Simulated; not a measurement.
## Angle-resolved view of the (111) face of CsCl-type NbRu (slab Nb5Ru6)

Aim: the bands that angle-resolved photoemission would see on the (111) face of CsCl-type NbRu (slab Nb5Ru6), and the vacuum level.

Program: an electronic-structure code. Level of theory: DFT, PBEsol, plane-wave PAW, default files, scalar-relativistic, in the first sound run; inputs show where later runs differ. Results are calculated unless marked as measured.

## (1) Starting point

The cell holds 11 atoms: 6 Ru and 5 Nb. Its edges and angles: a = 4.503 Å, b = 4.503 Å, c = 23.191 Å, α = 90.0°, β = 90.0°, γ = 60.0°. It derives from NbRu. How the cell was made: not stoichiometric; both faces alike. Regions: L1, 1 atom (1 Ru); L2, 1 atom (1 Nb); L3, 1 atom (1 Ru); mid, 3 atoms (2 Ru and 1 Nb); rest, 5 atoms (3 Nb and 2 Ru). Vacuum lies along c.

Coordinates:

```cif
data_structure
_symmetry_space_group_name_H-M 'P 1'
_symmetry_Int_Tables_number 1
_cell_length_a 4.5029
_cell_length_b 4.5029
_cell_length_c 23.1914
_cell_angle_alpha 90.000
_cell_angle_beta 90.000
_cell_angle_gamma 60.000
_cell_volume 407.22
loop_
_atom_site_label
_atom_site_type_symbol
_atom_site_fract_x
_atom_site_fract_y
_atom_site_fract_z
_atom_site_occupancy
Ru1 Ru 0.33333 0.33333 0.67726 1
Nb2 Nb 0.66667 0.66667 0.65461 1
Ru3 Ru 0.00000 0.00000 0.61538 1
Nb4 Nb 0.33333 0.33333 0.57753 1
Ru5 Ru 0.66667 0.66667 0.53963 1
Nb6 Nb 0.00000 0.00000 0.50000 1
Ru7 Ru 0.33333 0.33333 0.46037 1
Nb8 Nb 0.66667 0.66667 0.42247 1
Ru9 Ru 0.00000 0.00000 0.38462 1
Nb10 Nb 0.33333 0.33333 0.34539 1
Ru11 Ru 0.66667 0.66667 0.32274 1
```

## (2) Bands by layer

This is the main run. States are solved along the surface zone's path and weighed by where they lie along the normal, since photoemission sees the top layers.

Input file input.yaml:

```yaml
crystal:
  lattice:
    - [4.5028559826, 0.0, 0.0]
    - [2.2514279913, 3.8995876705, 0.0]
    - [0.0, 0.0, 23.1914162855]
  atoms:
    - { symbol: Ru, position: [0.3333333333, 0.3333333333, 0.6772561137] }
    - { symbol: Nb, position: [0.6666666667, 0.6666666667, 0.6546084652] }
    - { symbol: Ru, position: [0.0, 0.0, 0.6153817199] }
    - { symbol: Nb, position: [0.3333333333, 0.3333333333, 0.5775317565] }
    - { symbol: Ru, position: [0.6666666667, 0.6666666667, 0.539632837] }
    - { symbol: Nb, position: [0.0, 0.0, 0.5] }
    - { symbol: Ru, position: [0.3333333333, 0.3333333333, 0.460367163] }
    - { symbol: Nb, position: [0.6666666667, 0.6666666667, 0.4224682435] }
    - { symbol: Ru, position: [0.0, 0.0, 0.3846182801] }
    - { symbol: Nb, position: [0.3333333333, 0.3333333333, 0.3453915348] }
    - { symbol: Ru, position: [0.6666666667, 0.6666666667, 0.3227438863] }
kpoints:
  mp_grid: { grid: [12, 12, 1] }
scf:
  occupations: { method: fermi_dirac, width: 0.05 }
  n_extra_bands: 12
hamiltonian:
  xc: pbesol
  pseudopotentials: { kind: paw }
output:
  forces: true
  write_potential: true
  volumetric_format: []
  efg: { contact_densities: true }
  dos:
    projected: true
    de: 0.05
    e_range: [-30, 12]
    method: { smearing: { sigma: 0.15, scheme: gaussian } }
  eigenstates:
    kpoints:
      - [-0.33333333, 0.33333333, 0.0]
      - [-0.375, 0.3125, 0.0]
      - [-0.41666667, 0.29166667, 0.0]
      - [-0.45833333, 0.27083333, 0.0]
      - [0.5, 0.25, 0.0]
      - [0.45833333, 0.22916667, 0.0]
      # [... 30 more points ...]
      - [-0.375, 0.25, 0.0]
      - [-0.35416667, 0.29166667, 0.0]
    e_range: [-8.0, 4.0]
    unfold:
      supercell_matrix: [[1, 0, 0], [0, 1, 0], [0, 0, 1]]
      layers:
        axis: 3
        edges: [0.150266, 0.403543, 0.4192, 0.5808, 0.596456, 0.849733]
```

The run is started by

```
dft run input.yaml --threads 8 --pin off --max-ram 20480MiB --backend cpu --events-out ev --progress --plain --runs-dir out
```

Numbers of over 12 decimals in the logs are rounded to 6 here.

The program printed:

```text
scf.n_extra_bands = 12 over 81 filled bands (N_el = 161.0): the run solves 93 bands
Nb, Ru: output.efg is read without spin–orbit coupling, which moves field gradients at and beside such atoms by some per cent and up to a factor of two; PAW files take it under magnetization.noncollinear and magnetization.spin_orbit
Engine: dft, aarch64-unknown-linux-gnu
Pseudopotentials: kind: paw
Pseudopotential: Ru, paw, valence charge 16, recommended cutoff 420 eV (normal), Ru.paw
Pseudopotential: Nb, paw, valence charge 13, recommended cutoff 420 eV (normal), Nb.paw
Functional definition: PBEsol
  exchange = pbesol_x
  correlation = pbesol_c
Crystal: 11 atoms, lattice volume = 407.225 Å³
Basis set: ecut = 420 eV, 7967 PW (Γ), exchange–correlation on 64×64×320 points (8 copies of the dense FFT grid, shifted against one another)
Bands: 93, of which v1, the nominal top of the filled ones, is band 81 counted from 1 (80 counted from 0)
Symmetry: 12 space group operations
Space group: P-3m1 (ITA 164), of the structure as read, at distance tolerance 7.4e-5 Å
k-points: 19 of 144
Non-local potential: Ru, projectors of the file, l = 0: 3, l = 1: 2, l = 2: 2, l = 3: 1
Non-local potential: Nb, projectors of the file, l = 0: 3, l = 1: 2, l = 2: 2, l = 3: 1
PAW form: soft (Blöchl's): semilocal exchange-correlation on the pseudo side does not see the compensation charge
PAW frozen core: Ru, regenerated for the run's functional, and the local potential with it (the file was generated under x = pbe(κ = 0.804, μ = 0.219515), c = pbe(β = 0.066725))
PAW frozen core: Nb, regenerated for the run's functional, and the local potential with it (the file was generated under x = pbe(κ = 0.804, μ = 0.219515), c = pbe(β = 0.066725))
PAW one-centre angular grid: Ru, 590 points (default); XC on 64 Gauss nodes
PAW one-centre angular grid: Nb, 590 points (default); XC on 64 Gauss nodes
Initial density: superposition of atomic densities (neutral atoms: chi_scale 0, normalization atom), corrected by the library's trained network
Initial wavefunctions: pseudopotential atomic-orbital guess
Functional: x = pbesol(κ = 0.804, μ = 0.123457), c = pbesol(β = 0.046)
SCF iter   1: F=—  HF=-57372.655831 eV  |F-HF|=—  |Δ(HF+E_count)|=         —  Δρ=1.57e-2  dr2=1.13e1  ethr=1.77e-3  ⟨swp⟩=9.6  Hψ=8252  notcnv=0
preconditioner: auto → LDOS  [metal: Δε(μ)=0.019 eV  Ē_g=3.785 eV  σ=0.050 eV  W_gap=0.09  n_scr=94 (ndim 8)  ℏωp=15.7 eV  f_vac=0.515  D(μ)=13.62/eV (n_scr^D=96)  β→1.0]
SCF iter   2: F=—  HF=-57372.293451 eV  |F-HF|=—  |Δ(HF+E_count)|=   3.62e-1  Δρ=8.03e-3  dr2=4.77e-1  ethr=1.77e-3  ⟨swp⟩=2.5  Hψ=2657  notcnv=0  defer=1
SCF iter   3: F=—  HF=-57372.291222 eV  |F-HF|=—  |Δ(HF+E_count)|=   2.23e-3  Δρ=7.38e-3  dr2=3.43e-1  ethr=2.96e-4  ⟨swp⟩=3.1  Hψ=3174  notcnv=0  defer=1
SCF iter   4: F=—  HF=-57372.252199 eV  |F-HF|=—  |Δ(HF+E_count)|=   3.90e-2  Δρ=1.50e-3  dr2=2.74e-2  ethr=2.13e-4  ⟨swp⟩=3.0  Hψ=2742  notcnv=0  defer=1
SCF iter   5: F=—  HF=-57372.250580 eV  |F-HF|=—  |Δ(HF+E_count)|=   1.62e-3  Δρ=3.39e-4  dr2=1.13e-3  ethr=1.70e-5  ⟨swp⟩=2.3  Hψ=2562  notcnv=0  defer=1
SCF iter   6: F=—  HF=-57372.250477 eV  |F-HF|=—  |Δ(HF+E_count)|=   1.03e-4  Δρ=1.17e-4  dr2=1.67e-4  ethr=7.03e-7  ⟨swp⟩=2.4  Hψ=3257  notcnv=0  defer=1
SCF iter   7: F=—  HF=-57372.250470 eV  |F-HF|=—  |Δ(HF+E_count)|=   6.40e-6  Δρ=4.46e-5  dr2=2.93e-5  ethr=1.04e-7  ⟨swp⟩=2.2  Hψ=2574  notcnv=0  defer=1
SCF iter   8: F=—  HF=-57372.251003 eV  |F-HF|=—  |Δ(HF+E_count)|=   5.33e-4  Δρ=2.13e-5  dr2=5.08e-6  ethr=1.82e-8  ⟨swp⟩=2.1  Hψ=2511  notcnv=0  defer=1
SCF iter   9: F=—  HF=-57372.251002 eV  |F-HF|=—  |Δ(HF+E_count)|=   1.04e-6  Δρ=9.38e-6  dr2=5.57e-7  ethr=3.15e-9  ⟨swp⟩=3.2  Hψ=3420  notcnv=0  defer=1
SCF iter  10: F=-57372.251003 eV  HF=-57372.251003 eV  |F-HF|=4.17e-7  |Δ(HF+E_count)|=   1.19e-6  Δρ=3.16e-6  dr2=3.74e-8  ethr=6.21e-11  ⟨swp⟩=14.5  Hψ=15105  notcnv=0
SCF 1 converged in 10 iterations: F = -57372.251003 eV  dr2 = 3.74e-8
  greatest PAW one-centre occupation: 1.000 electrons in one spin orbital (limit 2), on the Ru atom at site 10 (counted from 0), in its partial waves of l = 0
NSCF: frozen V_eff on 38 k-points
WARN: The output density's exchange-correlation potential varies sharply where the density is thin. Do not read a vacuum level from v_tot or v_xc, or from such a field of the output density. On a cell that repeats whose density bears no net charge and no dipole along the vacuum's axis use v_es (v_loc + v_h of the components); under efield.dipole_correction with no amplitude use v_es + v_field, which holds any externa [...]
SCF converged after 10 iterations
Free energy (F): -57372.251003 eV
Harris-Foulkes:  -57372.251003 eV  (|F-HF|=4.17e-7)
Internal energy: -57372.148510 eV  (E = F + TS)
E sigma→0 (E₀):  -57372.199757 eV
Entropy (-TS):   -0.102493 eV (-9.318 meV/atom)
Fermi energy:    6.268128 eV
--- Per-component energies (eV) ---
  E_band       = -3102.057422
  E_kinetic    = 5066.256260
  E_local      = -189186.733160  (includes V_loc(G=0)·N_el)
  E_nonlocal   = 2682.206489
  E_hartree    = 91355.636719
  E_xc         = -2004.776674
  E_vxc        = -2488.352478  (∫ρ·V_xc dr)
  E_paw        = -35489.703532  (= ΣΔE_a)
  E_vpaw       = -1886.737710  (= ΣTr[D̂ρ^β])
  E_aug_tail   = -0.001154  (compensation charges beyond the density's cutoff)
  E_ewald      = 70202.503220
  E_core_change = 2.463321  (= ΣΔE_core)
  E_smearing   = -0.102493  (= −TS)
  E_closure    = -0.000000  (closes the sum)
  Σ components = -57372.251003   (vs F -57372.251003, Δ=0.00e0)
--- Forces (eV/Å), atoms counted from 1 ---
  atom   1  Ru     0.00000000     0.00000000     0.00532763
  atom   2  Nb     0.00000000     0.00000000    -0.00410081
  atom   3  Ru    -0.00000000     0.00000000    -0.00403396
  atom   4  Nb     0.00000000    -0.00000000    -0.00254273
  atom   5  Ru     0.00000000     0.00000000     0.31101585
  atom   6  Nb    -0.00000000     0.00000000     0.00000000
  atom   7  Ru    -0.00000000    -0.00000000    -0.31101585
  atom   8  Nb     0.00000000     0.00000000     0.00254273
  atom   9  Ru    -0.00000000    -0.00000000     0.00403396
  atom  10  Nb    -0.00000000    -0.00000000     0.00410081
  atom  11  Ru     0.00000000    -0.00000000    -0.00532763
  max |Σ_I F_I| component: 2.31e-17 eV/Å
--- PAW observables at the nuclei: V_zz in 10²¹ V/m², potentials from the cell's mean, atoms counted from 1 ---
  atom   1  Ru V_zz =   +16.221558   η = 0.0000   by run symmetry: allowed
            electrostatic potential = -6787.627641 V   contact ρ = 718381.214404 e/Å³
  atom   2  Nb V_zz =   +10.826944   η = 0.0000   by run symmetry: allowed
            electrostatic potential = -6131.063389 V   contact ρ = 540060.049191 e/Å³
  atom   3  Ru V_zz =    +0.636628   η = 0.0000   by run symmetry: allowed
            electrostatic potential = -6787.137987 V   contact ρ = 718375.566734 e/Å³
  atom   4  Nb V_zz =    -2.087144   η = 0.0000   by run symmetry: allowed
            electrostatic potential = -6131.354263 V   contact ρ = 540055.977076 e/Å³
  atom   5  Ru V_zz =    -0.333316   η = 0.0000   by run symmetry: allowed
            electrostatic potential = -6786.787921 V   contact ρ = 718383.121780 e/Å³
  atom   6  Nb V_zz =    -4.545716   η = 0.0000   by run symmetry: allowed
            electrostatic potential = -6131.166814 V   contact ρ = 540052.704137 e/Å³
  atom   7  Ru V_zz =    -0.333316   η = 0.0000   by run symmetry: allowed
            electrostatic potential = -6786.787921 V   contact ρ = 718383.121780 e/Å³
  atom   8  Nb V_zz =    -2.087144   η = 0.0000   by run symmetry: allowed
            electrostatic potential = -6131.354263 V   contact ρ = 540055.977076 e/Å³
  atom   9  Ru V_zz =    +0.636628   η = 0.0000   by run symmetry: allowed
            electrostatic potential = -6787.137987 V   contact ρ = 718375.566734 e/Å³
  atom  10  Nb V_zz =   +10.826944   η = 0.0000   by run symmetry: allowed
            electrostatic potential = -6131.063389 V   contact ρ = 540060.049191 e/Å³
  atom  11  Ru V_zz =   +16.221558   η = 0.0000   by run symmetry: allowed
            electrostatic potential = -6787.627641 V   contact ρ = 718381.214404 e/Å³
--- Band table (eV; the first three rows and the last of 19) ---
  k-point 0: bands = [... 77 lower, 5.9852, 5.9852, 5.9999, 5.9999, 6.3028, 6.5951, 6.5951, 6.6986, ... 8 higher]
  k-point 1: bands = [... 77 lower, 5.9265, 5.9608, 5.9654, 6.0158, 6.3734, 6.6261, 6.6308, 6.7402, ... 8 higher]
  k-point 2: bands = [... 77 lower, 5.8772, 5.8925, 5.9103, 6.1032, 6.4444, 6.7147, 6.7212, 6.7976, ... 8 higher]
  k-point 18: bands = [... 77 lower, 5.7623, 5.7623, 6.1173, 6.1173, 6.2853, 6.3389, 6.6962, 6.6962, ... 8 higher]
```

It took 25 s on 8 threads of Arm Neoverse V1, shared host; peak memory 2.2 GiB.

Numbers from this step:

```yaml
free_energy: -57372.2510 eV
energy_at_zero_smearing: -57372.1998 eV
smearing_term_ts: 0.1025 eV
fermi_energy: 6.268 eV
symmetry_operations: 12
zero_of_energy: Fermi level
share_of_occupied_states_in_no_projected_shell: 0.0111 of the occupied states in the window
dos_at_the_fermi_level: 12.32 states/eV/cell
work_function_upper_face: 4.438 eV
work_function_lower_face: 4.438 eV
```

A(k,E), total over k along the path and E. Zero: Fermi level.

Ten even steps from '_' (0.0 eV⁻¹) to '@' (13.1 eV⁻¹), each cell a mean:
```
**######**++==--------==++++==--==****##%%%%%%##**++++******
**++++++******####**++==----==**##**++++==--::::--++++++++**
====++++**++**++----==++++++++==--==++--::::::----==++++++==
++==++============++++**####++++++======++++====--::--====++
----::::::::::::::::..........::::::::::------==----::::----
----::------------::__________..::------::::::::::::::------
**####**++========++**++++++++++======--::::::::::==++**##**
......--++####**++====++**++==========++**++========----....
%%####**++====++##%%%%******##%%##**++++++++****++++**++##%%
##**++****####****####%%%%%%##****##%%%%%%**++++******######
++++++++++====--======++****++==--======++**########**++++==
####%%%%##********####%%%%%%####****##****##%%@@%%@@%%%%%%##
++++====++++====++++**************++++**########**++==++++++
::--------==++++==::....____..::==++++==++**++========----::
****++++######====================--==++==----++++++++++****
++++++==----------::__________..--------::--::::::::--++++++
________....__..::::----------::::::....::::..::......______
__________....______............______..____________________
______________..__________________..________________________
________________....__________....__________________________
______________________........______________________________
____________________________________________________________
```
Columns: k along the path (Å⁻¹) from 0 to 2.20; rows upwards: E (eV) from -7.7 to 1.19.

A(k,E), top over k along the path and E. Zero: Fermi level.

Ten even steps from '0' (0.0 eV⁻¹) to '9' (4.4 eV⁻¹), each cell a mean:
```
665543333334443344566665544556
433455555432223455442222243334
445555432333333323321111235654
545444455678997655445444323445
432222222221111232223334433233
332333333200000134332222222333
777643334576667654432222245777
111356765456765444455544443311
655543346776556766555566655456
444566766667776567778655665554
344444333334444333334566654433
667644444544344444554568777776
544455444343333444445544434445
223323343110000123433332233222
333344333444444432233223333333
222222211100000012221111111222
000000011111111111101000000000
000000000011111100000000000000
000000000000000000000000000000
000000000000000000000000000000
000000000000000000000000000000
000000000000000000000000000000
```
Columns: k along the path (Å⁻¹) from 0 to 2.20; rows upwards: E (eV) from -7.7 to 1.19.

A(k,E), middle over k along the path and E. Zero: Fermi level.

Ten even steps from '_' (0.0 eV⁻¹) to '@' (7.1 eV⁻¹), each cell a mean:
```
==++++**++==--::::::..::==--::::--====++++****++++==========
++====--======++**++++--::--==++**======--::::..::====++++++
::::::::--==++==--::==========--::====--::::----------::::::
::::::::::..........................::::--------::..::::::::
..........__________________________........................
..................________________..........................
::--------::--::::..............::::::..............::::--::
____..::--==--==--..............::::::----::::::::::....____
**++++==--::::--==**++==--==++++++==--::::----::::::----++**
**++============--==++**++++++============--::::----==++****
====++==----::::::::--======--::::::::::--======++++++======
==++******++++++++**%%%%@@@@%%****++++++++++************++==
--::::::::::::--==++****++******++++====++**####**==--------
....::::::::--==--::..______..::--==----==**==--------::....
**++++++######==--::::::::::::::::::--==--::::==========++**
******++----------::__________..--==--::::----::::::==++****
______..::..__....::----------::........--::::::::....______
__________....________________________..____________________
______________..__________________....______________________
________________....__________....__________________________
____________________....::....______________________________
____________________________________________________________
```
Columns: k along the path (Å⁻¹) from 0 to 2.20; rows upwards: E (eV) from -7.7 to 1.19.

Peaks of A(k,E) at the labelled points: for each region the eleven nearest the zero at most, each over 6 % of that point's highest, and the highest may be left out; weight and spread sum the levels within three half widths or 0.3 eV, so near peaks share levels. Peaks of the spectral function, the first 40 of 88 rows:

```tsv
point	weight on	E (eV)	A (1/eV)	weight near the peak	rms spread of levels (eV)
K	total	-1.5	13.97	4	0.107
K	total	-1.28	12.46	6	0.146
K	total	-1.14	14.55	4	0.073
K	total	-0.5	13.24	2	0
K	total	-0.16	13.65	4	0.099
K	total	0.04	11.27	4	0.099
K	total	0.42	13.57	4	0.12
K	total	0.66	12.8	6	0.188
K	total	0.88	14	6	0.178
K	total	1.1	13.99	5	0.171
K	top	-1.5	5.209	1.436	0.105
K	top	-1.3	4.28	2.134	0.147
K	top	-1.14	5.039	1.381	0.075
K	top	-0.5	5.102	0.778	0
K	top	-0.14	4.296	1.422	0.1
K	top	0.06	4.393	1.422	0.1
K	top	0.42	3.285	0.85	0.117
K	top	0.66	2.559	1.446	0.198
K	top	0.88	4.096	1.58	0.169
K	top	1.1	4.255	1.516	0.171
K	middle	-1.5	2.8	0.827	0.112
K	middle	-1.26	3.114	1.341	0.144
K	middle	-1.14	3.736	0.951	0.067
K	middle	-0.5	2.324	0.337	0
K	middle	-0.16	4.527	0.985	0.086
K	middle	0.02	2.144	0.985	0.086
K	middle	0.42	6.126	1.948	0.12
K	middle	0.66	6.36	2.687	0.181
K	middle	0.88	5.25	2.452	0.179
K	middle	1.1	4.822	1.773	0.172
Γ	total	-2.12	8.238	3	0.081
Γ	total	-1.66	31.59	6	0.104
Γ	total	-1.38	7.572	6	0.104
Γ	total	-0.28	25.19	4	0.007
Γ	total	0.04	7.574	3	0.138
Γ	total	0.32	14.2	4	0.148
Γ	total	0.42	9.522	3	0.049
Γ	total	0.86	13.18	2	0
Γ	total	1.18	14.34	4	0.072
Γ	top	-2.12	2.127	0.853	0.077
```

(Continued in part 2 of 3.)

[Logs are printed without paths, hosts, clocks, repeated set-up lines and the standing remarks that a program may print on its own settings, such as how far it seeks lower states.]

[Hosts, paths, dates, database ids (printed as entryN), source tags and the programs' standing remarks are cut or masked in the printed files.]

[Maps of the electrostatic potential energy from the program leave out the sawtooth potential of an applied field or a dipole correction, so their vacuum need not be flat; work functions include it.]
